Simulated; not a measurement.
## A failed many-body run on MgSiP2 (I-42d)

A first try at the G0W0 gap of MgSiP2 (I-42d), what the program said, and an input that works.

Method: G0W0 on LDA, plane waves, PAW; PAW set soft_1.

## 1. Set-up

It takes space group I-42d (No. 122, tetragonal). Conventional cell: a = 5.721 Å, b = 5.721 Å, c = 10.095 Å, α = 90.00°, β = 90.00°, γ = 90.00°. Nearest to Mg lie 4 P at 2.54 Å. Nearest to Si lie 4 P at 2.25 Å. Nearest to P lie 2 Si at 2.25 Å and 2 Mg at 2.54 Å. Farther neighbours are not listed.

Geometry: measured cell, ions relaxed with LDA. The runs that relaxed it are not among those shown.

## 2. First try

File input.yaml:

```yaml
crystal:
  lattice:
    - [-2.8605, 2.8605, 5.0475]
    - [2.8605, -2.8605, 5.0475]
    - [2.8605, 2.8605, -5.0475]
  atoms:
    - { symbol: Mg, position: [0.5, 0.5, 0.0] }
    - { symbol: Mg, position: [0.25, 0.75, 0.5] }
    - { symbol: Si, position: [0.0, 0.0, 0.0] }
    - { symbol: Si, position: [0.75, 0.25, 0.5] }
    - { symbol: P, position: [0.375, 0.3328759086, 0.4578759086] }
    - { symbol: P, position: [0.6671240914, 0.125, 1.0421240914] }
    - { symbol: P, position: [0.875, 0.9171240914, 0.5421240914] }
    - { symbol: P, position: [0.0828759086, 0.625, -0.0421240914] }
kpoints:
  mp_grid: { grid: [1, 1, 1] }
hamiltonian:
  xc: lda
  pseudopotentials: { kind: paw, paw: { folder: soft_1 }, xc_functional: pbe }
scf:
  occupations: { method: fixed }
gw:
  n_empty_bands: 174
  ecut_chi: 60
  qp_bands: [v2, c2]
  qp_kpoints: band_edges
  screening: { model: contour_deformation }
```

Run with:

```sh
dft run input.yaml --threads 24 --pin off --max-ram 110592MiB --backend cuda --events-out ev --progress --plain --runs-dir out --devices 1 --max-vram 157GiB
```

Numbers of over 12 decimals in the logs are rounded to 6 here.

The program printed:

```text
GPUs: using 1 of 1 available (devices: 1).
Engine: dft, aarch64-unknown-linux-gnu
Pseudopotentials: kind: paw
Pseudopotential: Mg, paw, valence charge 10, recommended cutoff 420 eV (normal), soft_1/Mg.paw
Pseudopotential: Si, paw, valence charge 4, recommended cutoff 420 eV (normal), soft_1/Si.paw
Pseudopotential: P, paw, valence charge 5, recommended cutoff 420 eV (normal), soft_1/P.paw
Functional definition: SPW92
  exchange = slater_x
  correlation = pw_c
device memory: the entry about to start is reckoned to put 1.0 GiB on a device that reports 182.5 GiB free (of which the cap on the GPU budget leaves the run 157.0 GiB)
GPU FFT provider: cuFFT
GPU libraries: cuBLAS 13.8.1, cuFFT 12.4.0, cuSOLVER 12.3.2
GPU matrix products: emulated (plane waves: as basis.precision tells), large ones in fixed point in workspaces of 1.00 GiB
Crystal: 8 atoms, lattice volume = 165.204 Å³
Basis set: ecut = 420 eV, 3249 PW (Γ)
Bands: 32, of which v1, the nominal top of the filled ones, is band 24 counted from 1 (23 counted from 0)
Symmetry: 8 space group operations
Space group: I-42d (ITA 122), of the structure as read, at distance tolerance 5.5e-5 Å
k-points: 1
Non-local potential: Mg, projectors of the file, l = 0: 3, l = 1: 2, l = 2: 1
Non-local potential: Si, projectors of the file, l = 0: 2, l = 1: 2, l = 2: 1
Non-local potential: P, projectors of the file, l = 0: 2, l = 1: 2, l = 2: 1
PAW form: soft (Blöchl's): semilocal exchange-correlation on the pseudo side does not see the compensation charge
PAW frozen core: Mg, regenerated for the run's functional, and the local potential with it (the file was generated under x = pbe(κ = 0.804, μ = 0.219515), c = pbe(β = 0.066725))
PAW frozen core: Si, regenerated for the run's functional, and the local potential with it (the file was generated under x = pbe(κ = 0.804, μ = 0.219515), c = pbe(β = 0.066725))
PAW frozen core: P, regenerated for the run's functional, and the local potential with it (the file was generated under x = pbe(κ = 0.804, μ = 0.219515), c = pbe(β = 0.066725))
PAW one-centre angular grid: Mg, 110 points (default); XC on 64 Gauss nodes
PAW one-centre angular grid: Si, 110 points (default); XC on 64 Gauss nodes
PAW one-centre angular grid: P, 110 points (default); XC on 64 Gauss nodes
Initial density: superposition of atomic densities (chi_scale 0.1, normalization cell, long waves kept (reshape's long-wave potential 0.02 eV rms))
Initial wavefunctions: pseudopotential atomic-orbital guess
GPU buffer pool allocated for 91125 grid points (all kernels)
GPU transforms: local potential and band sums: pruned to the plane-wave sphere, on 45×45×45
Functional: x = slater, c = lda
SCF iter   1: F=—  HF=-7928.405318 eV  |F-HF|=—  |Δ(HF+E_count)|=         —  Δρ=4.58e-2  dr2=4.12e0  ethr=3.10e-3  ⟨swp⟩=5.0  Hψ=134  notcnv=0  defer=4
preconditioner: auto → Resta (q_TF=auto, 2.220 Å⁻¹)  ε∞=4.7  [insulator: Δε(μ)=1.670 eV  Ē_g=8.472 eV  n_scr=34 (ndim 8)  ℏωp=16.3 eV  f_vac=0.000  ε∞_Penn≈4.7]
SCF iter   2: F=—  HF=-7927.407808 eV  |F-HF|=—  |Δ(HF+E_count)|=   9.98e-1  Δρ=2.44e-2  dr2=9.97e-1  ethr=3.10e-3  ⟨swp⟩=2.0  Hψ=49  notcnv=0  defer=6
SCF iter   3: F=—  HF=-7927.146789 eV  |F-HF|=—  |Δ(HF+E_count)|=   2.61e-1  Δρ=4.00e-3  dr2=3.44e-2  ethr=2.08e-3  ⟨swp⟩=2.0  Hψ=39  notcnv=0  defer=6
SCF iter   4: F=—  HF=-7927.147032 eV  |F-HF|=—  |Δ(HF+E_count)|=   2.43e-4  Δρ=1.12e-3  dr2=1.69e-3  ethr=7.16e-5  ⟨swp⟩=3.0  Hψ=49  notcnv=0  defer=6
SCF iter   5: F=—  HF=-7927.147391 eV  |F-HF|=—  |Δ(HF+E_count)|=   3.58e-4  Δρ=2.62e-4  dr2=1.26e-4  ethr=3.53e-6  ⟨swp⟩=3.0  Hψ=60  notcnv=0  defer=6
SCF iter   6: F=—  HF=-7927.147345 eV  |F-HF|=—  |Δ(HF+E_count)|=   4.55e-5  Δρ=5.58e-5  dr2=4.38e-6  ethr=2.63e-7  ⟨swp⟩=2.0  Hψ=54  notcnv=0  defer=6
SCF iter   7: F=—  HF=-7927.147345 eV  |F-HF|=—  |Δ(HF+E_count)|=   2.82e-7  Δρ=1.28e-5  dr2=2.39e-7  ethr=9.12e-9  ⟨swp⟩=3.0  Hψ=68  notcnv=0  defer=6
SCF iter   8: F=-7927.147345 eV  HF=-7927.147345 eV  |F-HF|=1.79e-9  |Δ(HF+E_count)|=   3.98e-8  Δρ=2.22e-6  dr2=1.06e-8  ethr=2.08e-10  ⟨swp⟩=15.0  Hψ=190  notcnv=0
SCF 1 converged in 8 iterations: F = -7927.147345 eV  dr2 = 1.06e-8
[...]
device memory: the entry about to start is reckoned to put 1.2 GiB on a device that reports 182.5 GiB free (of which the cap on the GPU budget leaves the run 157.0 GiB)
NSCF: frozen V_eff on 1 k-points
[...]
device memory: the entry about to start is reckoned to put 1.4 GiB on a device that reports 182.5 GiB free (of which the cap on the GPU budget leaves the run 157.0 GiB)
NSCF: frozen V_eff on 1 k-points
G₀W₀ screening: q 1/1
G₀W₀ self-energy: k 1/1
device memory: the entry about to start is reckoned to put 0.7 GiB on a device that reports 182.4 GiB free (of which the cap on the GPU budget leaves the run 157.0 GiB)
NSCF: frozen V_eff on 1 k-points
device memory: the entry about to start is reckoned to put 0.7 GiB on a device that reports 182.4 GiB free (of which the cap on the GPU budget leaves the run 157.0 GiB)
NSCF: frozen V_eff on 1 k-points
device memory: the entry about to start is reckoned to put 0.7 GiB on a device that reports 182.4 GiB free (of which the cap on the GPU budget leaves the run 157.0 GiB)
NSCF: frozen V_eff on 1 k-points
device memory: the entry about to start is reckoned to put 0.7 GiB on a device that reports 182.4 GiB free (of which the cap on the GPU budget leaves the run 157.0 GiB)
NSCF: frozen V_eff on 1 k-points
device memory: the entry about to start is reckoned to put 0.7 GiB on a device that reports 182.4 GiB free (of which the cap on the GPU budget leaves the run 157.0 GiB)
NSCF: frozen V_eff on 1 k-points
device memory: the entry about to start is reckoned to put 0.7 GiB on a device that reports 182.4 GiB free (of which the cap on the GPU budget leaves the run 157.0 GiB)
NSCF: frozen V_eff on 1 k-points
device memory: the entry about to start is reckoned to put 0.7 GiB on a device that reports 182.4 GiB free (of which the cap on the GPU budget leaves the run 157.0 GiB)
NSCF: frozen V_eff on 1 k-points
SCF converged after 8 iterations
Free energy (F): -7927.147345 eV
Harris-Foulkes:  -7927.147345 eV  (|F-HF|=1.79e-9)
Internal energy: -7927.147345 eV  (E = F + TS)
E sigma→0 (E₀):  -7927.147345 eV
Fermi energy:    5.261074 eV
--- Per-component energies (eV) ---
  E_band       = -699.331628
  E_kinetic    = 502.901236
  E_local      = -4093.423578  (includes V_loc(G=0)·N_el)
  E_nonlocal   = 569.367449
  E_hartree    = 1429.437035
  E_xc         = -455.185470
  E_vxc        = -411.975251  (∫ρ·V_xc dr)
  E_paw        = -3646.229753  (= ΣΔE_a)
  E_vpaw       = -125.074008  (= ΣTr[D̂ρ^β])
  E_aug_tail   = -0.000197  (compensation charges beyond the density's cutoff)
  E_ewald      = -2234.953094
  E_core_change = 0.939027  (= ΣΔE_core)
  E_smearing   = -0.000000  (= −TS)
  E_closure    = 0.000000  (closes the sum)
  Σ components = -7927.147345   (vs F -7927.147345, Δ=0.00e0)
--- Band table (eV) ---
  k-point 0: bands = [... 20 lower, 3.4819, 4.9389, 4.9389, 5.2611, 6.3746, 7.4392, 7.9904, 8.9789, ... 4 higher]
--- G₀W₀: contour deformation, 7 samples at zero and on the imaginary axis and 1 off it, 1 q-point, 174 empty bands' worth ---
  eigenvalues of the whole cell's RPA ε∞ on this k-mesh (on a slab, of 1 + 4πα/V) = 18.6854, 18.6854, 18.7483; static W/v taken at q = 0 is 0.053460
  gw.qp_kpoints: band_edges: 1 of 1 stored k-point solved, in 1 pass; an edge of the gap read off the rows below is read off those points alone
    ik  band        ε_KS         Σx   Σc(E_QP)       V_xc       Z   E_QP_lin       E_QP  E_QP is
     0    23      4.9389   -16.9564     3.1002   -13.8617  0.7404     4.9443     4.9443  root
     0    24      5.2611   -16.6909     2.9471   -13.7756  0.7357     5.2929     5.2929  root
     0    25      6.3746    -4.5281    -4.7340    -9.3494  0.7553     6.4619     6.4618  root
     0    26      7.4392    -5.1985    -4.9076   -10.3436  0.7579     7.6776     7.6768  root
```

Run time: 1.8 s. Hardware: 1 × NVIDIA GB200 with 24 threads of Arm Neoverse V2, shared host; peak memory 1.3 GiB.

Reading the cycles: dr2 is the Hartree energy of the density residual (eV), the measure of convergence; HF is the Harris–Foulkes estimate of the energy, which meets the free energy F at convergence.

**Diagnosis.**

The run ended normally, though the input holds a fault or crude settings.

The fault: one k-point. One point can't sample the density or the screening of a small cell, and the band edges may lie elsewhere in the zone.

It printed a gap of 1.17 eV, which is an artefact of the settings.

## 3. A better input

G0W0 replaces the xc potential by the self-energy, built once from these orbitals. Only a window of levels is corrected, while the sums run over the empty bands that the input names. This step takes PAW set soft_1 files.

input.yaml: that of step 2 with these lines changed.

```diff
@@ -15,3 +15,3 @@
 kpoints:
-  mp_grid: { grid: [1, 1, 1] }
+  mp_grid: { grid: [4, 4, 4] }
 hamiltonian:
@@ -22,4 +22,4 @@
 gw:
-  n_empty_bands: 174
-  ecut_chi: 60
+  n_empty_bands: 161
+  ecut_chi: 57
   qp_bands: [v2, c2]
```

The program printed:

```text
GPUs: using 1 of 1 available (devices: 1).
[...]
Crystal: 8 atoms, lattice volume = 165.204 Å³
Basis set: ecut = 420 eV, 3249 PW (Γ)
Bands: 32, of which v1, the nominal top of the filled ones, is band 24 counted from 1 (23 counted from 0)
[... 1 set-up line as in the run before ...]
[...]
k-points: 13 of 64 (time reversal used)
[...]
SCF iter   1: F=—  HF=-7928.883053 eV  |F-HF|=—  |Δ(HF+E_count)|=         —  Δρ=4.28e-2  dr2=3.57e0  ethr=3.10e-3  ⟨swp⟩=5.7  Hψ=1807  notcnv=0  defer=68
[...]
SCF iter   8: F=-7927.767105 eV  HF=-7927.767105 eV  |F-HF|=4.37e-10  |Δ(HF+E_count)|=  7.84e-10  Δρ=1.81e-6  dr2=5.40e-9  ethr=2.08e-10  ⟨swp⟩=2.0  Hψ=780  notcnv=0
SCF 1 converged in 8 iterations: F = -7927.767105 eV  dr2 = 5.40e-9
[...]
0    23      4.9023   -15.6362     1.7105   -13.8529  0.7551     4.8294     4.8295  root
     0    24      5.2256   -15.4421     1.6091   -13.7792  0.7558     5.1719     5.1719  root
     0    25      6.3788    -5.5055    -3.4283    -9.3671  0.7844     6.8141     6.8121  root
     0    26      7.4325    -6.1322    -3.6842   -10.4164  0.7801     8.0372     8.0325  root
     1    23      4.3445   -14.8811     1.7960   -12.9593  0.7476     4.2185     4.2187  root
     1    24      4.7224   -15.4003     1.7919   -13.4949  0.7511     4.6087     4.6089  root
     1    25      7.1770    -5.8632    -3.6263   -10.0036  0.7795     7.6944     7.6910  root
     1    26      8.2657    -8.3551    -3.9590   -13.0940  0.7599     9.0559     9.0455  root
[...]
12    23      4.6180   -15.1318     1.9601   -12.9803  0.7447     4.4260     4.4266  root
    12    24      4.6180   -15.1318     1.9601   -12.9803  0.7447     4.4260     4.4266  root
    12    25      7.0495    -6.0666    -3.5147   -10.0697  0.7815     7.5409     7.5381  root
    12    26      7.0495    -6.0666    -3.5147   -10.0697  0.7815     7.5409     7.5381  root
[key lines of the parts left out:]
SCF converged after 8 iterations
Free energy (F): -7927.767105 eV
Fermi energy:    5.225601 eV
```

Elapsed: 3.6 s, on 1 × NVIDIA GB200 with 24 threads; peak memory 1.4 GiB.

This step gave:

* bands summed: 185
* RPA ε∞ on this mesh (eigenvalues): 8.581, 8.581, 8.830
* plane waves in the screening matrix: 155
* q-points in the mesh: 64
* G0W0 gap on the mesh: 1.640 eV
* k of the valence top: 0, 0, 0
* k of the conduction bottom: 0, 0, 0
* starting gap on the mesh: 1.153 eV
* Z at the valence top: 0.7558
* Z at the conduction bottom: 0.7844
* least direct G0W0 gap on the computed points: 1.640 eV

The gap on the mesh goes from 1.15 eV to 1.64 eV, a correction of +0.49 eV. Between the two edge states, bare exchange in place of the xc potential would open the gap by 5.52 eV, and correlation takes back 5.04 eV.

## 4. What came out

```
first try  : converged after 1.8 s
better run : G0W0 gap on the mesh 1.64 eV (4×4×4 mesh, 161 empty bands, screening to 57 eV, PAW set soft_1 files)
```

What this shows: The second run differs in: mesh, empty bands and screening cutoff (eV). Bands and cutoff are finite, so the gap is not at the basis limit. The miss can reach some tenths of an eV and take either sign; the mesh is an error of its own.

[Paths, hosts, dates, memory and timing lines, banners, echoed tables and standing remarks are left out of the program output.]

[Logs are printed without paths, hosts, clocks, repeated set-up lines and the standing remarks that a program may print on its own settings, such as how far it seeks lower states.]

[Runs of the session that timed out or met a known fault of the program may be left out.]

[Cells called generated may have been cut or substituted from an entry of the Crystallography Open Database or the Materials Project.]

[Hosts, paths, dates, database ids (printed as entryN), source tags and the programs' standing remarks are cut or masked in the printed files.]
